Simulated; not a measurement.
# V_B-V_O in GaBO3 (R-3c): charge-transition levels and formation energies

Charge states of V_B-V_O in GaBO3 (R-3c), set against the band edges. Model: a cell of 80 host atoms with 1 B and 1 O taken out.

Program: an electronic-structure code. Level of theory: place-levels on PBEsol runs: charge-transition levels and formation energies with image-charge correction and potential alignment at the atomic sites. Results are calculated unless marked as measured.

### 1. Starting point

The cell holds 78 atoms: 16 Ga, 15 B and 47 O. Cell: a = 10.832 Å, b = 10.832 Å, c = 10.832 Å, α = 50.1°, β = 50.1°, γ = 50.1°. It derives from GaBO3 (space group R-3c). Nearest the centre at fractional (0.625, 0.550, 0.200): O25 at 1.83 Å, O75 at 1.83 Å, Ga41 at 2.39 Å, Ga70 at 2.39 Å, O28 at 2.72 Å, O66 at 2.72 Å, O48 at 2.77 Å, O68 at 2.77 Å.

Structure file:

```xyz
78
Lattice="4.5849 2.6471 9.4498 -4.5849 2.6471 9.4498 0.0000 -5.2942 9.4498" Properties=species:S:1:pos:R:3 pbc="T T T"
Ga    0.0000    0.0000    7.0874
Ga    0.0000    0.0000    0.0000
B     0.0000    0.0000    3.5437
B     0.0000    0.0000   10.6311
O     0.9120    1.3235    8.2686
O    -1.6022    0.1281    8.2686
O     0.6902   -1.4516    8.2686
O     1.6022   -0.1281    5.9062
O    -0.6902    1.4516    5.9062
O    -0.9120   -1.3235    5.9062
Ga    0.0000   -2.6471   11.8123
Ga    0.0000   -2.6471    4.7249
B     0.0000   -2.6471    8.2686
B     0.0000   -2.6471   15.3560
O     0.9120   -1.3235   12.9935
O    -1.6022   -2.5190   12.9935
O     0.6902   -4.0987   12.9935
O     1.6022   -2.7752   10.6311
O    -0.6902   -1.1955   10.6311
O    -0.9120   -3.9706   10.6311
Ga   -2.2925    1.3235   11.8123
Ga   -2.2925    1.3235    4.7249
B    -2.2925    1.3235    8.2686
B    -2.2925    1.3235   15.3560
O    -1.3804    2.6471   12.9935
O    -3.8947    1.4516   12.9935
O    -1.6022   -0.1281   12.9935
O    -0.6902    1.1955   10.6311
O    -2.9827    2.7752   10.6311
O    -3.2045    0.0000   10.6311
Ga   -2.2925   -1.3235   16.5372
Ga   -2.2925   -1.3235    9.4498
B    -2.2925   -1.3235   12.9935
B    -2.2925   -1.3235   20.0809
O    -1.3804    0.0000   17.7185
O    -3.8947   -1.1955   17.7185
O    -1.6022   -2.7752   17.7185
O    -0.6902   -1.4516   15.3560
O    -2.9827    0.1281   15.3560
O    -3.2045   -2.6471   15.3560
Ga    2.2925    1.3235   11.8123
Ga    2.2925    1.3235    4.7249
B     2.2925    1.3235    8.2686
B     2.2925    1.3235   15.3560
O     3.2045    2.6471   12.9935
O     2.9827   -0.1281   12.9935
O     3.8947    1.1955   10.6311
O     1.6022    2.7752   10.6311
O     1.3804    0.0000   10.6311
Ga    2.2925   -1.3235   16.5372
Ga    2.2925   -1.3235    9.4498
B     2.2925   -1.3235   12.9935
B     2.2925   -1.3235   20.0809
O     3.2045    0.0000   17.7185
O     0.6902   -1.1955   17.7185
O     2.9827   -2.7752   17.7185
O     3.8947   -1.4516   15.3560
O     1.6022    0.1281   15.3560
O     1.3804   -2.6471   15.3560
Ga    0.0000    2.6471   16.5372
Ga    0.0000    2.6471    9.4498
B     0.0000    2.6471   20.0809
O     0.9120    3.9706   17.7185
O    -1.6022    2.7752   17.7185
O     0.6902    1.1955   17.7185
O     1.6022    2.5190   15.3560
O    -0.6902    4.0987   15.3560
O    -0.9120    1.3235   15.3560
Ga    0.0000    0.0000   21.2622
Ga    0.0000    0.0000   14.1748
B     0.0000    0.0000   17.7185
B     0.0000    0.0000   24.8058
O     0.9120    1.3235   22.4434
O    -1.6022    0.1281   22.4434
O     0.6902   -1.4516   22.4434
O     1.6022   -0.1281   20.0809
O    -0.6902    1.4516   20.0809
O    -0.9120   -1.3235   20.0809
```

Screening for the image-charge correction: ε∞ = (3.90, 3.90, 3.48), ε0 = (10.39, 10.39, 11.08), computed on the host (DFPT, PBEsol).

The cell's shortest repeat is 9.2 Å.

### 2. What was run first

A transition level is the Fermi level at which two charge states cost the same, so each charge needs its own total energy, at its own relaxed structure.

Random displacements of about 0.05 Å break the site symmetry at the start, so that the relaxation can reach a distorted minimum if there is one. Forces are taken at one point at (¼, ¼, ¼). The cell holds 2 electrons more than the neutral one, with a uniform background that keeps it neutral on the whole. The electron count is odd, so at least one spin is unpaired; this run locks the moment at 1 μB.

The sampling was tested on the host first: at the k-points planned (1x1x1 shifted 0.25 0.25 0.25) its energy lies 0.011 eV an atom from the dense-mesh value, under the bound of 0.02 eV set for this test; that bounds the host's error, not the defect's.

One of the inputs; charge, spin and start change from state to state.

The input, qm2_M1.relax/input.yaml:

```yaml
crystal:
  lattice:
    - [2.29245231, 1.32354796, 4.72492267]
    - [-2.29245231, 1.32354796, 4.72492267]
    - [0.0, -2.64709591, 4.72492267]
  atoms:
    - { symbol: Ga, position: [0.5, 0.5, 0.5] }
    - { symbol: Ga, position: [0.0, 0.0, 0.0] }
    - { symbol: B, position: [0.25, 0.25, 0.25] }
    - { symbol: B, position: [0.75, 0.75, 0.75] }
    - { symbol: O, position: [0.94892307, 0.55107693, 0.25] }
    - { symbol: O, position: [0.25, 0.94892307, 0.55107693] }
    - { symbol: O, position: [0.55107693, 0.25, 0.94892307] }
    - { symbol: O, position: [0.75, 0.05107693, 0.44892307] }
    - { symbol: O, position: [0.44892307, 0.75, 0.05107693] }
    - { symbol: O, position: [0.05107693, 0.44892307, 0.75] }
  supercell: [2, 2, 2]
  defects: [{ vacancy: 62 }, { vacancy: 45 }]
total_charge: -2
basis:
  ecutwfc: 420
  xc_grid: 2
hamiltonian:
  xc: pbesol
kpoints:
  mp_grid: { grid: [1, 1, 1], shift: [0.25, 0.25, 0.25] }
magnetization:
  spin_polarized: true
  initial_magnetization: 1
  spin_locking: { lock_magnetization: hard }
scf:
  occupations: { method: fixed }
  max_iter: 60
output:
  forces: true
  charged_corrections:
    epsilon: [3.9, 3.9, 3.48]
    static_epsilon: [10.39, 10.39, 11.08]
    defect_position: [0.625, 0.549731, 0.200269]
relax:
  f_tol: 0.02
  max_steps: 80
  random_displacement: { amplitude: 0.05, seed: 6866 }
checkpoint:
  write: "../qm2_M1.relax.run"
  compress: false
  write_wavefunctions: true
  write_every: 100000
```

Command:

```
$ dft run input.yaml --threads 4 --pin off --max-ram 14131MiB --backend cpu --events-out ev --progress --plain --runs-dir out
```

The relaxed structure is kept and the sampling changed to a 2×2×2 shifted mesh.

The run of this state that the levels use, under PBEsol:

The input, qm2_M1.point/input.yaml:

```yaml
crystal:
  checkpoint: "../qm2_M1.relax.run"
  host: checkpoint
total_charge: -2
basis:
  ecutwfc: 420
  xc_grid: 2
hamiltonian:
  xc: pbesol
kpoints:
  mp_grid: { grid: [2, 2, 2], shift: [0.5, 0.5, 0.5] }
magnetization:
  spin_polarized: true
  initial_magnetization: 1
  spin_locking: { lock_magnetization: hard }
scf:
  occupations: { method: fermi_dirac, width: 0.01 }
  max_iter: 60
output:
  forces: true
  eigenvalues: true
  charged_corrections:
    epsilon: [3.9, 3.9, 3.48]
    static_epsilon: [10.39, 10.39, 11.08]
    defect_position: [0.625, 0.549731, 0.200269]
  eigenstates: { localisation: true }
  populations: true
  efg: {}
checkpoint:
  read: "../qm2_M1.relax.run"
  write: "../qm2_M1.point.run"
  compress: false
  write_wavefunctions: false
  write_every: 100000
```

Relaxations under PBEsol at one point at (¼, ¼, ¼); times on 4 threads of Arm Neoverse V1, shared host:

```csv
charge,moment (μB),occupations,outcome,steps,largest displacement against the far atoms (Å),time
−2,1,fixed,converged,6,0.17,2.8 min
−1,0,fixed,converged,7,0.24,1.8 min
−1,2,fixed,converged,7,0.12,3 min
0,1,fixed,converged,6,0.25,2.8 min
+1,0,fixed,converged,13,0.62,3.3 min
+1,2,fixed,converged,6,0.24,4 min
```

Single points under PBEsol at a 2×2×2 shifted mesh; times on 4 threads of Arm Neoverse V1, shared host:

```csv
charge,moment (μB),occupations,outcome,time
−2,1,fermi-dirac,converged,3.5 min
−1,0,fermi-dirac,converged,1.7 min
−1,2,fermi-dirac,converged,3.8 min
0,1,fermi-dirac,converged,3.6 min
+1,0,fermi-dirac,converged,95 s
+1,2,fermi-dirac,converged,3.9 min
```

Distances (Å) from the ideal centre to the nearest atoms after relaxation with PBEsol:

```csv
charge,moment (μB),1.,2.,3.,4.,5.,6.
−2,1,O 1.90,O 1.91,Ga 2.38,Ga 2.38,O 2.68,O 2.70
−1,0,O 1.93,O 1.93,Ga 2.61,Ga 2.61,O 2.64,O 2.64
−1,2,O 1.85,O 1.85,Ga 2.41,Ga 2.42,O 2.67,O 2.67
0,1,O 1.87,O 1.87,O 2.61,Ga 2.62,Ga 2.62,O 2.62
+1,0,O 1.54,O 1.72,O 2.59,O 2.60,Ga 2.62,Ga 2.62
+1,2,O 1.85,O 1.86,Ga 2.62,Ga 2.62,O 2.62,O 2.63
```

### 3. Levels against the band edges, PBEsol

A charged cell interacts with its images and the background, and its potential has another zero than the host's. place-levels removes the first by a point-charge model, screened by the static dielectric constant since the ions have relaxed around the charge, and the second by comparing potentials at atoms far from the defect.

The host is a run of the defect-free crystal in the same cutoffs, grids and k-points, so that basis and sampling errors cancel in part in the differences. Its band edges come from a run of the primitive cell that searches the zone for them. Chemical potentials are energies per atom of B (alpha-rhombohedral (B12)) and O (O2 molecule), run with the same functional and cutoff.

The input, levels.point.yaml:

```yaml
host:
  run: host.point.run
  levels_from: { run: edges.point.run }
states: [qm2_M1.point.run, qm1.point.run, qm1_M2.point.run, q0_M1.point.run, qp1.point.run, qp1_M2.point.run]
geometry_from:
  qm2_M1.point.run: qm2_M1.relax.run
  qm1.point.run: qm1.relax.run
  qm1_M2.point.run: qm1_M2.relax.run
  q0_M1.point.run: q0_M1.relax.run
  qp1.point.run: qp1.relax.run
  qp1_M2.point.run: qp1_M2.relax.run
  host.point.run: host.relax.run
chemical_potentials:
  B:
    energy: -152.668189
    dataset: "<sha256 of the dataset>"
  O:
    energy: -558.282649
    dataset: "<sha256 of the dataset>"
epsilon: [3.9, 3.9, 3.48]
static_epsilon: [10.39, 10.39, 11.08]
vertical:
  - { from: qm2_M1.point.run, to: qm2_M1.point_neutral.run }
  - { from: qm1.point.run, to: qm1.point_neutral.run }
  - { from: qm1_M2.point.run, to: qm1_M2.point_neutral.run }
  - { from: qp1.point.run, to: qp1.point_neutral.run }
  - { from: qp1_M2.point.run, to: qp1_M2.point_neutral.run }
```

Command:

```
$ dft place-levels levels.point.yaml -- --threads 4 --pin off --max-ram 14131MiB
```

Numbers of over 12 decimals in the logs are rounded to 6 here.

The program printed:

```text
[... repeated set-up lines and file paths are left out, and long positions are rounded to six places ...]
(+1/0) 1.289 eV above the valence edge, 2.877 eV under the conduction edge
(0/-1) 1.810 eV above the valence edge, 2.356 eV under the conduction edge
(-1/-2) 4.069 eV above the valence edge, 0.097 eV under the conduction edge
formation energy of charge +1: +8.374 eV with the Fermi level at the valence edge
formation energy of charge 0: +9.663 eV with the Fermi level at the valence edge
formation energy of charge -1: +11.473 eV with the Fermi level at the valence edge
formation energy of charge -2: +15.542 eV with the Fermi level at the valence edge
vertical -2 to 0: no energy, since no alignment is typed
  the change from vertical[0].from (qm2_M1.point.run) to vertical[0].to (qm2_M1.point_neutral.run): by its potential at epsilon [3.9, 3.9, 3.48] it stands at 0.624 0.546 0.204, with an rms radius of about 2.8 Å (1.5 1.7 1.7 Å across the planes of the cell's [...]
vertical -1 to 0: no energy, since no alignment is typed
  the change from vertical[1].from (qm1.point.run) to vertical[1].to (qm1.point_neutral.run): by its potential at epsilon [3.9, 3.9, 3.48] it stands at 0.625 0.714 0.036, with an rms radius of about 2.5 Å (2.1 1.0 1.0 Å across the planes of the cell's [...]
vertical -1 to 0: no energy, since no alignment is typed
  the change from vertical[2].from (qm1_M2.point.run) to vertical[2].to (qm1_M2.point_neutral.run): by its potential at epsilon [3.9, 3.9, 3.48] it stands at 0.625 0.388 0.362, with an rms radius of about 1.8 Å (1.0 1.0 1.0 Å across the planes of the cell's [...]
vertical +1 to 0: no energy, since no alignment is typed
  the change from vertical[3].from (qp1.point.run) to vertical[3].to (qp1.point_neutral.run): by its potential at epsilon [3.9, 3.9, 3.48] it stands at 0.701 0.557 0.157, with an rms radius of about 3.7 Å (2.4 1.9 2.1 Å across the planes of the cell's [...]
vertical +1 to 0: no energy, since no alignment is typed
  the change from vertical[4].from (qp1_M2.point.run) to vertical[4].to (qp1_M2.point_neutral.run): by its potential at epsilon [3.9, 3.9, 3.48] it stands at 0.619 0.721 0.030, with an rms radius of about 2.1 Å (1.6 1.0 1.1 Å across the planes of the cell's [...]
  edges by pbesol of host.levels_from (edges.point.run), its mesh sampled to repeats of 32.09 Å (the valence edge +0.043 eV and the conduction edge -0.057 eV from those of the host's own run), gap 4.166 eV; the host is sampled to repeats of 18.34 Å
  the defect's cells are sampled to repeats of 18.34 Å, like sampling
  charge +1: -88595.8336 eV with its correction of -0.167 eV, at epsilon [10.39, 10.39, 11.08], aligned at sites: -0.3870 eV, mean over 34 atomic sites at or beyond 4.58 Å from the defect at [0.6250, 0.5497, 0.2003], with -0.049898 for the charge's moments [...]
  charge 0: +0.000 eV for its dipole among its images, +0.000 omitted
  charge -1: -88577.5146 eV with its correction of +0.518 eV, at epsilon [10.39, 10.39, 11.08], aligned at sites: -0.2973 eV, mean over 34 atomic sites at or beyond 4.58 Å from the defect at [0.6250, 0.5497, 0.2003], with +0.000000 for the charge's moments [...]
  charge -2: -88565.8354 eV with its correction of +1.275 eV, at epsilon [10.39, 10.39, 11.08], aligned at sites: -0.1966 eV, mean over 34 atomic sites at or beyond 4.58 Å from the defect at [0.6250, 0.5497, 0.2003], with +0.054115 for the charge's moments [...]
  charge +1: states[5] (qp1_M2.point.run) stands 0.900 eV higher, with a moment of 2.00 μB against 0.00
  states[5] (qp1_M2.point.run): levels filled in part (TS 0.007 eV): its energy is of no whole electron's
  charge -1: states[2] (qm1_M2.point.run) stands 2.056 eV higher, with a moment of 2.00 μB against 0.00
  of states[4] (qp1.point.run): it parts from the run at its places by a charge that spreads by about 2.4 Å along one vector (1.3 Å or more is wide), by its potential at epsilon [3.9, 3.9, 3.48], taken for that of held ions (one typed too small widens it), [...]
  of states[3] (q0_M1.point.run): its displacements don't fall off away from the defect: farther atoms stand 0.053 Å off the host's places. [...]
  of states[1] (qm1.point.run): it parts from the run at its places by a charge that spreads by about 2.1 Å along one vector (1.3 Å or more is wide), by its potential at epsilon [3.9, 3.9, 3.48], taken for that of held ions (one typed too small widens it), [...]
  of states[0] (qm2_M1.point.run): it parts from the run at its places by a charge that spreads by about 1.7 Å along one vector (1.3 Å or more is wide), by its potential at epsilon [3.9, 3.9, 3.48], taken for that of held ions (one typed too small widens it), [...]
  of states[5] (qp1_M2.point.run): it parts from the run at its places by a charge that spreads by about 1.6 Å along one vector (1.3 Å or more is wide), by its potential at epsilon [3.9, 3.9, 3.48], taken for that of held ions (one typed too small widens it), [...]
  of states[2] (qm1_M2.point.run): the host's ions (past the first shell or, of a walk that freed a part, those that it held) aren't shown at rest: they stand up to 0.117 Å off their sites, 0.87 of a continuum's relaxation, the totals under the two constants [...]
  of vertical[0].from (qm2_M1.point.run): its displacements don't fall off away from the defect: farther atoms stand 0.017 Å off the host's places. [...]
  of vertical[0].to (qm2_M1.point_neutral.run): its displacements don't fall off away from the defect: farther atoms stand 0.017 Å off the host's places. [...]
  of vertical[1].from (qm1.point.run): its displacements don't fall off away from the defect: farther atoms stand 0.051 Å off the host's places. [...]
  of vertical[1].to (qm1.point_neutral.run): its displacements don't fall off away from the defect: farther atoms stand 0.051 Å off the host's places. [...]
  of vertical[2].from (qm1_M2.point.run): its displacements don't fall off away from the defect: farther atoms stand 0.017 Å off the host's places. [...]
  of vertical[2].to (qm1_M2.point_neutral.run): its displacements don't fall off away from the defect: farther atoms stand 0.017 Å off the host's places. [...]
  of vertical[3].from (qp1.point.run): its displacements don't fall off away from the defect: farther atoms stand 0.043 Å off the host's places. [...]
  of vertical[3].to (qp1.point_neutral.run): its displacements don't fall off away from the defect: farther atoms stand 0.043 Å off the host's places. [...]
  vertical[4].from (qp1_M2.point.run): levels filled in part (TS 0.007 eV): its energy is of no whole electron's
  of vertical[4].from (qp1_M2.point.run): its displacements don't fall off away from the defect: farther atoms stand 0.046 Å off the host's places. [...]
  of vertical[4].to (qp1_M2.point_neutral.run): its displacements don't fall off away from the defect: farther atoms stand 0.046 Å off the host's places. [...]
```

It took 0.87 s on 4 threads of Arm Neoverse V1, shared host.

[end of part 1 of 2]

[Logs are printed without paths, hosts, clocks, repeated set-up lines and the standing remarks that a program may print on its own settings, such as how far it seeks lower states.]

[Hosts, paths, dates, database ids (printed as entryN), source tags and the programs' standing remarks are cut or masked in the printed files.]

[Where a table of states has a column of steps, it counts the stored structures, which are thinned; the runs took as many ionic steps or more.]

[A defect's name tells the site on which it was built; relaxed atoms can leave that site.]

[For some hosts the program warned that the k-mesh of the response run may be too coarse for force constants and the static dielectric constant; such warnings are not shown here.]
